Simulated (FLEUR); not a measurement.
**E(M) of NaCrO2**

How stiff is the moment of NaCrO2, and are there other minima?

Main program and level: FLEUR MaX-R8.1; LDA (VWN); all-electron FLAPW, Dirac cores, scalar-relativistic bands.

This is a report of a sequence of runs, with most program output left out.

## 1. Starting point

The structure is trigonal, space group R-3m (No. 166). The conventional cell has a = 2.991 Å, b = 2.991 Å, c = 15.762 Å, α = 90.00°, β = 90.00°, γ = 120.00°. Nearest to Na lie 6 O at 2.34 Å. Nearest to Cr lie 6 O at 2.02 Å. Nearest to O lie 3 Cr at 2.02 Å and 3 Na at 2.34 Å. Farther neighbours and most contacts between anions are not listed.

Coordinates:

```xyz
4
Lattice="1.4954 0.8634 5.2541 -1.4954 0.8634 5.2541 0.0000 -1.7267 5.2541" Properties=species:S:1:pos:R:3 pbc="T T T"
Na    0.0000    0.0000    7.8812
Cr    0.0000    0.0000    0.0000
O     0.0000    0.0000    4.2116
O     0.0000    0.0000   11.5507
```

The cell comes from a database of computed structures and need not be the stable phase.

## 2. Unconstrained state

The free run tells which range of moments is worth scanning.

inpgen writes inp.xml from crystal.txt; cutoffs, mixing, functional, smearing and local orbitals are then set in the file. The k list default-1 (kpts.xml, not shown) is a Γ-centred 8×8×8 mesh; where the ranks do not divide the number of points, some are split in two of half the weight.

Input file inp.xml:

```
<?xml version="1.0" encoding="UTF-8" standalone="no"?>
<fleurInput fleurInputVersion="0.39">
   <comment>
      NaCrO2
   </comment>
   <calculationSetup>
      <cutoffs Kmax="4.4" Gmax="13.2" GmaxXC="13.2" numbands="0"/>
      <scfLoop itmax="90" minDistance="0.00002" maxIterBroyd="15" imix="Anderson" alpha="0.05" precondParam="0.0" spinf="2.0" sdNocoIR="T"/>
      <coreElectrons ctail="T" frcor="F" kcrel="0" coretail_lmax="0"/>
      <xcFunctional name="vwn" relativisticCorrections="F"/>
      <magnetism jspins="2"/>
      <soc l_soc="F" theta="0.0" phi="0.0" spav="F"/>
      <expertModes spex="0" secvar="F"/>
      <geometryOptimization l_f="F" forcealpha="1.0" forcemix="BFGS" epsdisp="0.00001" epsforce="0.00001"/>
      <ldaU l_linMix="F" mixParam="0.05" spinf="1.0"/>
   </calculationSetup>
   <cell>
      <bzIntegration valenceElectrons="35.0" mode="hist" fermiSmearingEnergy="0.00293995">
         <kPointListSelection listName="default-1"/>
         <xi:include xmlns:xi="http://www.w3.org/2001/XInclude" href="kpts.xml"> </xi:include>
      </bzIntegration>
      <xi:include xmlns:xi="http://www.w3.org/2001/XInclude" href="sym.xml"> </xi:include>
      <bulkLattice scale="1.0">
         <bravaisMatrix>
            <row-1>    2.8259005881939228     1.6315344652407662     9.9288296766646784</row-1>
            <row-2>   -2.8259005881939228     1.6315344652407662     9.9288296766646784</row-2>
            <row-3>    0.0000000000000000    -3.2630689306516074     9.9288296766457798</row-3>
         </bravaisMatrix>
      </bulkLattice>
   </cell>
   <atomSpecies>
      <species name="Sodium (Na)" element="Na" atomicNumber="11">
         <mtSphere radius="2.8" gridPoints="925" logIncrement="0.012"/>
         <atomicCutoffs lmax="10" lnonsphr="8"/>
         <electronConfig flipSpins="F">
            <coreConfig>(1s1/2)</coreConfig>
            <valenceConfig>(2s1/2) (2p1/2) (2p3/2) (3s1/2)</valenceConfig>
            <stateOccupation state="(3s1/2)" spinUp="0.500000" spinDown="0.500000"/>
         </electronConfig>
         <energyParameters s="3" p="3" d="3" f="4"/>
         <lo type="SCLO" l="0" n="2" eDeriv="0"/>
         <lo type="SCLO" l="1" n="2" eDeriv="0"/>
      </species>
      <species name="Chromium (3.000" element="Cr" atomicNumber="24">
         <mtSphere radius="2.37" gridPoints="783" logIncrement="0.015"/>
         <atomicCutoffs lmax="8" lnonsphr="6"/>
         <electronConfig flipSpins="F">
            <coreConfig>(1s1/2) (2s1/2) (2p1/2) (2p3/2)</coreConfig>
            <valenceConfig>(3s1/2) (3p1/2) (3p3/2) (4s1/2) (3d3/2) (3d5/2)</valenceConfig>
            <stateOccupation state="(4s1/2)" spinUp="0.5" spinDown="0.5"/>
            <stateOccupation state="(3d3/2)" spinUp="1.0" spinDown="1.0"/>
            <stateOccupation state="(3d5/2)" spinUp="3.0" spinDown="0.0"/>
         </electronConfig>
         <energyParameters s="4" p="4" d="3" f="4"/>
         <lo type="SCLO" l="0" n="3" eDeriv="0"/>
         <lo type="SCLO" l="1" n="3" eDeriv="0"/>
      </species>
      <species name="Oxygen (O)" element="O" atomicNumber="8">
         <mtSphere radius="1.34" gridPoints="443" logIncrement="0.024"/>
         <atomicCutoffs lmax="6" lnonsphr="4"/>
         <electronConfig flipSpins="F">
            <coreConfig>(1s1/2)</coreConfig>
            <valenceConfig>(2s1/2) (2p1/2) (2p3/2)</valenceConfig>
            <stateOccupation state="(2p1/2)" spinUp="0.666667" spinDown="0.666667"/>
            <stateOccupation state="(2p3/2)" spinUp="1.333333" spinDown="1.333333"/>
         </electronConfig>
         <energyParameters s="2" p="2" d="3" f="4"/>
      </species>
   </atomSpecies>
   <atomGroups>
      <atomGroup species="Sodium (Na)">
         <relPos label="                   1">1.000/2.000 1.000/2.000 1.000/2.000</relPos>
         <force calculate="T" relaxXYZ="TTT"/>
      </atomGroup>
      <atomGroup species="Chromium (3.000">
         <relPos label="                   2">.0000000000 .0000000000 .0000000000</relPos>
         <force calculate="T" relaxXYZ="TTT"/>
      </atomGroup>
      <atomGroup species="Oxygen (O)">
         <relPos label="                   3">.2671962800 .2671962800 .2671962800</relPos>
         <relPos label="                   4">-.2671962800 -.2671962800 -.2671962800</relPos>
         <force calculate="T" relaxXYZ="TTT"/>
      </atomGroup>
   </atomGroups>
   <output dos="F" band="F" slice="F">
      <bandDOS minEnergy="-.5*Htr" maxEnergy="0.5*Htr" sigma="0.015" storeEVData="T"/>
      <plotting iplot="0" polar="F">
         <plot TwoD="T" vec1="  1.0  0.0  0.0" vec2="  0.0  1.0  0.0" vec3="  0.0  0.0  1.0" zero="  0.0  0.0  0.0" file="plot"/>
      </plotting>
      <moessbauerParams electricFieldGradient="F" isomerShift="F" coreHyperfine="F" valenceHyperfine="F"/>
   </output>
</fleurInput>
```

Input file crystal.txt:

```
NaCrO2
&input film=F cartesian=F /
1.49540219157  0.86337085782  5.25411039590
-1.49540219157  0.86337085782  5.25411039590
0.00000000000  -1.72674171573  5.25411039589
1.8897261246
1.0 1.0 1.0

4
11 0.50000000000  0.50000000000  0.50000000000
24 0.00000000000  0.00000000000  0.00000000000 : 3.000
8 0.26719628000  0.26719628000  0.26719628000
8 0.73280372000  0.73280372000  0.73280372000

&kpt div1=8 div2=8 div3=8 gamma=T /
```

On the command line:

```console
$ OMP_NUM_THREADS=1 inpgen -f crystal.txt > inpgen.log  # inp.xml is then edited as shown
$ OMP_NUM_THREADS=1 mpirun -n 4 fleur_MPI > fleur.log
```

Run time: 45 s. Hardware: 4 MPI ranks of Intel Xeon 6975P-C (Granite Rapids), shared host; peak memory 0.34 GiB; 3 min of CPU time.

Spin moment in the muffin-tin sphere by atom:

```csv
atom,spin moment in the muffin-tin sphere (μB)
Na1,0.01
Cr2,2.81
O3,0.01
O4,0.01
```

Numbers from this step:

- free energy: -37016.7023 eV
- program's band gap on this mesh (in a metal only a level spacing): 0.8950 eV
- magnetization: 2.999 μB
- final state: ferromagnetic

After 23 cycles the largest moment stands at 2.81 μB.

## 3. No spin polarisation

inp.xml: that of step 2 with these lines changed.

```diff
@@ -10,3 +10,3 @@
       <xcFunctional name="vwn" relativisticCorrections="F"/>
-      <magnetism jspins="2"/>
+      <magnetism jspins="1"/>
       <soc l_soc="F" theta="0.0" phi="0.0" spav="F"/>
@@ -43,3 +43,3 @@
       </species>
-      <species name="Chromium (3.000" element="Cr" atomicNumber="24">
+      <species name="Chromium (Cr)" element="Cr" atomicNumber="24">
          <mtSphere radius="2.37" gridPoints="783" logIncrement="0.015"/>
@@ -49,5 +49,5 @@
             <valenceConfig>(3s1/2) (3p1/2) (3p3/2) (4s1/2) (3d3/2) (3d5/2)</valenceConfig>
-            <stateOccupation state="(4s1/2)" spinUp="0.5" spinDown="0.5"/>
-            <stateOccupation state="(3d3/2)" spinUp="1.0" spinDown="1.0"/>
-            <stateOccupation state="(3d5/2)" spinUp="3.0" spinDown="0.0"/>
+            <stateOccupation state="(4s1/2)" spinUp="0.500000" spinDown="0.500000"/>
+            <stateOccupation state="(3d3/2)" spinUp="1.000000" spinDown="1.000000"/>
+            <stateOccupation state="(3d5/2)" spinUp="1.500000" spinDown="1.500000"/>
          </electronConfig>
@@ -74,3 +74,3 @@
       </atomGroup>
-      <atomGroup species="Chromium (3.000">
+      <atomGroup species="Chromium (Cr)">
          <relPos label="                   2">.0000000000 .0000000000 .0000000000</relPos>
```

crystal.txt: that of step 2 with these lines changed.

```diff
@@ -10,3 +10,3 @@
 11 0.50000000000  0.50000000000  0.50000000000
-24 0.00000000000  0.00000000000  0.00000000000 : 3.000
+24 0.00000000000  0.00000000000  0.00000000000
 8 0.26719628000  0.26719628000  0.26719628000
```

It took 25 s on 4 MPI ranks; peak memory 0.28 GiB; 97 s of CPU time.

Read from the output:

| Quantity | Value |
| --- | --- |
| free energy | -37015.8594 eV |
| program's band gap on this mesh (in a metal only a level spacing) | 0.03299 eV |
| final state | non-magnetic (no spin polarisation) |

Its energy lies +842.8 meV a cell from the free run's.

## 4. Moment fixed at 2.7 μB

Two Fermi energies hold the total moment; the run starts from the free run's density.

inp.xml: that of step 3 with these lines changed.

```diff
@@ -10,3 +10,3 @@
       <xcFunctional name="vwn" relativisticCorrections="F"/>
-      <magnetism jspins="1"/>
+      <magnetism jspins="2" fixed_moment="2.7"/>
       <soc l_soc="F" theta="0.0" phi="0.0" spav="F"/>
@@ -43,3 +43,3 @@
       </species>
-      <species name="Chromium (Cr)" element="Cr" atomicNumber="24">
+      <species name="Chromium (3.000" element="Cr" atomicNumber="24">
          <mtSphere radius="2.37" gridPoints="783" logIncrement="0.015"/>
@@ -49,5 +49,5 @@
             <valenceConfig>(3s1/2) (3p1/2) (3p3/2) (4s1/2) (3d3/2) (3d5/2)</valenceConfig>
-            <stateOccupation state="(4s1/2)" spinUp="0.500000" spinDown="0.500000"/>
-            <stateOccupation state="(3d3/2)" spinUp="1.000000" spinDown="1.000000"/>
-            <stateOccupation state="(3d5/2)" spinUp="1.500000" spinDown="1.500000"/>
+            <stateOccupation state="(4s1/2)" spinUp="0.5" spinDown="0.5"/>
+            <stateOccupation state="(3d3/2)" spinUp="1.0" spinDown="1.0"/>
+            <stateOccupation state="(3d5/2)" spinUp="3.0" spinDown="0.0"/>
          </electronConfig>
@@ -74,3 +74,3 @@
       </atomGroup>
-      <atomGroup species="Chromium (Cr)">
+      <atomGroup species="Chromium (3.000">
          <relPos label="                   2">.0000000000 .0000000000 .0000000000</relPos>
```

On the command line:

```console
$ OMP_NUM_THREADS=1 mpirun -n 4 fleur_MPI > fleur.log
```

It took 32 s on 4 MPI ranks; peak memory 0.34 GiB; 2.1 min of CPU time.

Numbers from this step:

```
magnetization : 2.7 μB
```

Its energy lies +119.6 meV a cell from the free run's.

## 5. Moment fixed at 3.374 μB

inp.xml: that of step 4 with these lines changed.

```diff
@@ -10,3 +10,3 @@
       <xcFunctional name="vwn" relativisticCorrections="F"/>
-      <magnetism jspins="2" fixed_moment="2.7"/>
+      <magnetism jspins="2" fixed_moment="3.374"/>
       <soc l_soc="F" theta="0.0" phi="0.0" spav="F"/>
```

It took 30 s on 4 MPI ranks; peak memory 0.34 GiB.

This step gave:

```
magnetization : 3.374 μB
```

Its energy lies +791.0 meV a cell from the free run's.

## 6. Moment fixed at 2.025 μB

inp.xml: that of step 5 with these lines changed.

```diff
@@ -10,3 +10,3 @@
       <xcFunctional name="vwn" relativisticCorrections="F"/>
-      <magnetism jspins="2" fixed_moment="3.374"/>
+      <magnetism jspins="2" fixed_moment="2.025"/>
       <soc l_soc="F" theta="0.0" phi="0.0" spav="F"/>
```

It took 49 s on 4 MPI ranks; peak memory 0.34 GiB; 3.2 min of CPU time.

Numbers from this step:

```
magnetization : 2.025 μB
```

Its energy lies +415.9 meV a cell from the free run's.

## 7. A faulty input

A slip in the input shows what the program catches and what it lets pass.

inp.xml: that of step 2 with these lines changed.

```diff
@@ -7,3 +7,3 @@
       <cutoffs Kmax="4.4" Gmax="13.2" GmaxXC="13.2" numbands="0"/>
-      <scfLoop itmax="90" minDistance="0.00002" maxIterBroyd="15" imix="Anderson" alpha="0.05" precondParam="0.0" spinf="2.0" sdNocoIR="T"/>
+      <scfLoop itmax="100" minDistance="0.00002" maxIterBroyd="15" imix="Anderson" alpha="0.05" precondParam="0.0" spinf="2.0" sdNocoIR="T"/>
       <coreElectrons ctail="T" frcor="F" kcrel="0" coretail_lmax="0"/>
```

crystal.txt: that of step 2 with these lines changed.

```diff
@@ -14,2 +14,2 @@
 
-&kpt div1=8 div2=8 div3=8 gamma=T /
+&kpt div1=1 div2=1 div3=1 gamma=T /
```

On the command line:

```console
$ OMP_NUM_THREADS=1 inpgen -f crystal.txt > inpgen.log  # inp.xml is then edited as shown
$ OMP_NUM_THREADS=4 fleur_MPI > fleur.log
```

The job ended after 16 s (1 MPI rank; peak memory 0.1 GiB).

Convergence was reached, yet the input spoils the result.

The fault in the input: one k-point for a small cell.

The two runs compared:

| quantity | this run | first run | difference |
| --- | --- | --- | --- |
| largest moment (μB) | 2.8968 | 2.8146 | 0.0822 |
| magnetization (μB) | 3 | 2.9995 | 5.0e-4 |
| free energy (eV) | -37011.54 | -37016.70 | 5.17 |

A single point can't sample the zone of a small cell; the mesh must follow the cell's size.

## 8. The curve

The other moments were run in the same way.

Energy over the lowest against total spin moment:

```
total spin moment (μB a cell)  energy over the lowest (meV a cell)
                         0.00                                  843
                         0.68                                  766
                         1.35                                  625
                         2.02                                  416
                         2.70                                  120
                         3.00                                    0
                         3.37                                  791
                         4.05                                 2491
```

Moment, largest sphere moment against total spin moment:

```
total spin moment (μB a cell)  moment, largest sphere moment (μB)
                         0.00                                   0
                         0.68                               0.653
                         1.35                                1.31
                         2.02                                1.95
                         2.70                                2.56
                         3.00                                2.81
                         3.37                                2.94
                         4.05                                3.16
```

## 9. Summary of results

| Item | Value |
| --- | --- |
| moment of the free run | 3.00 μB a cell |
| moment of the lowest point | 3.00 μB a cell |
| energy of the spinless run | 843 meV a cell over the lowest |

The lowest point lies 843 meV a cell under the spinless run, in free energy at a smearing of 0.08 eV. The point at zero is the spinless run. Opposed orders, which also have no total moment, were not run. The minimum lies at a whole number of μB, where the curve can have a kink, as in crystals whose spin channels fill whole shells.

[Logs and program files are shortened in this print: banners, set-up blocks, solver, clock and traceback lines can be left out without a mark of their own.]

[Logs are printed without paths, hosts, clocks, repeated set-up lines and the standing remarks that a program may print on its own settings, such as how far it seeks lower states.]

[Hosts, paths, dates, database ids (printed as entryN), source tags and the programs' standing remarks are cut or masked in the printed files.]

[Where a cell is said to come from a database of computed structures, the database is the Materials Project.]
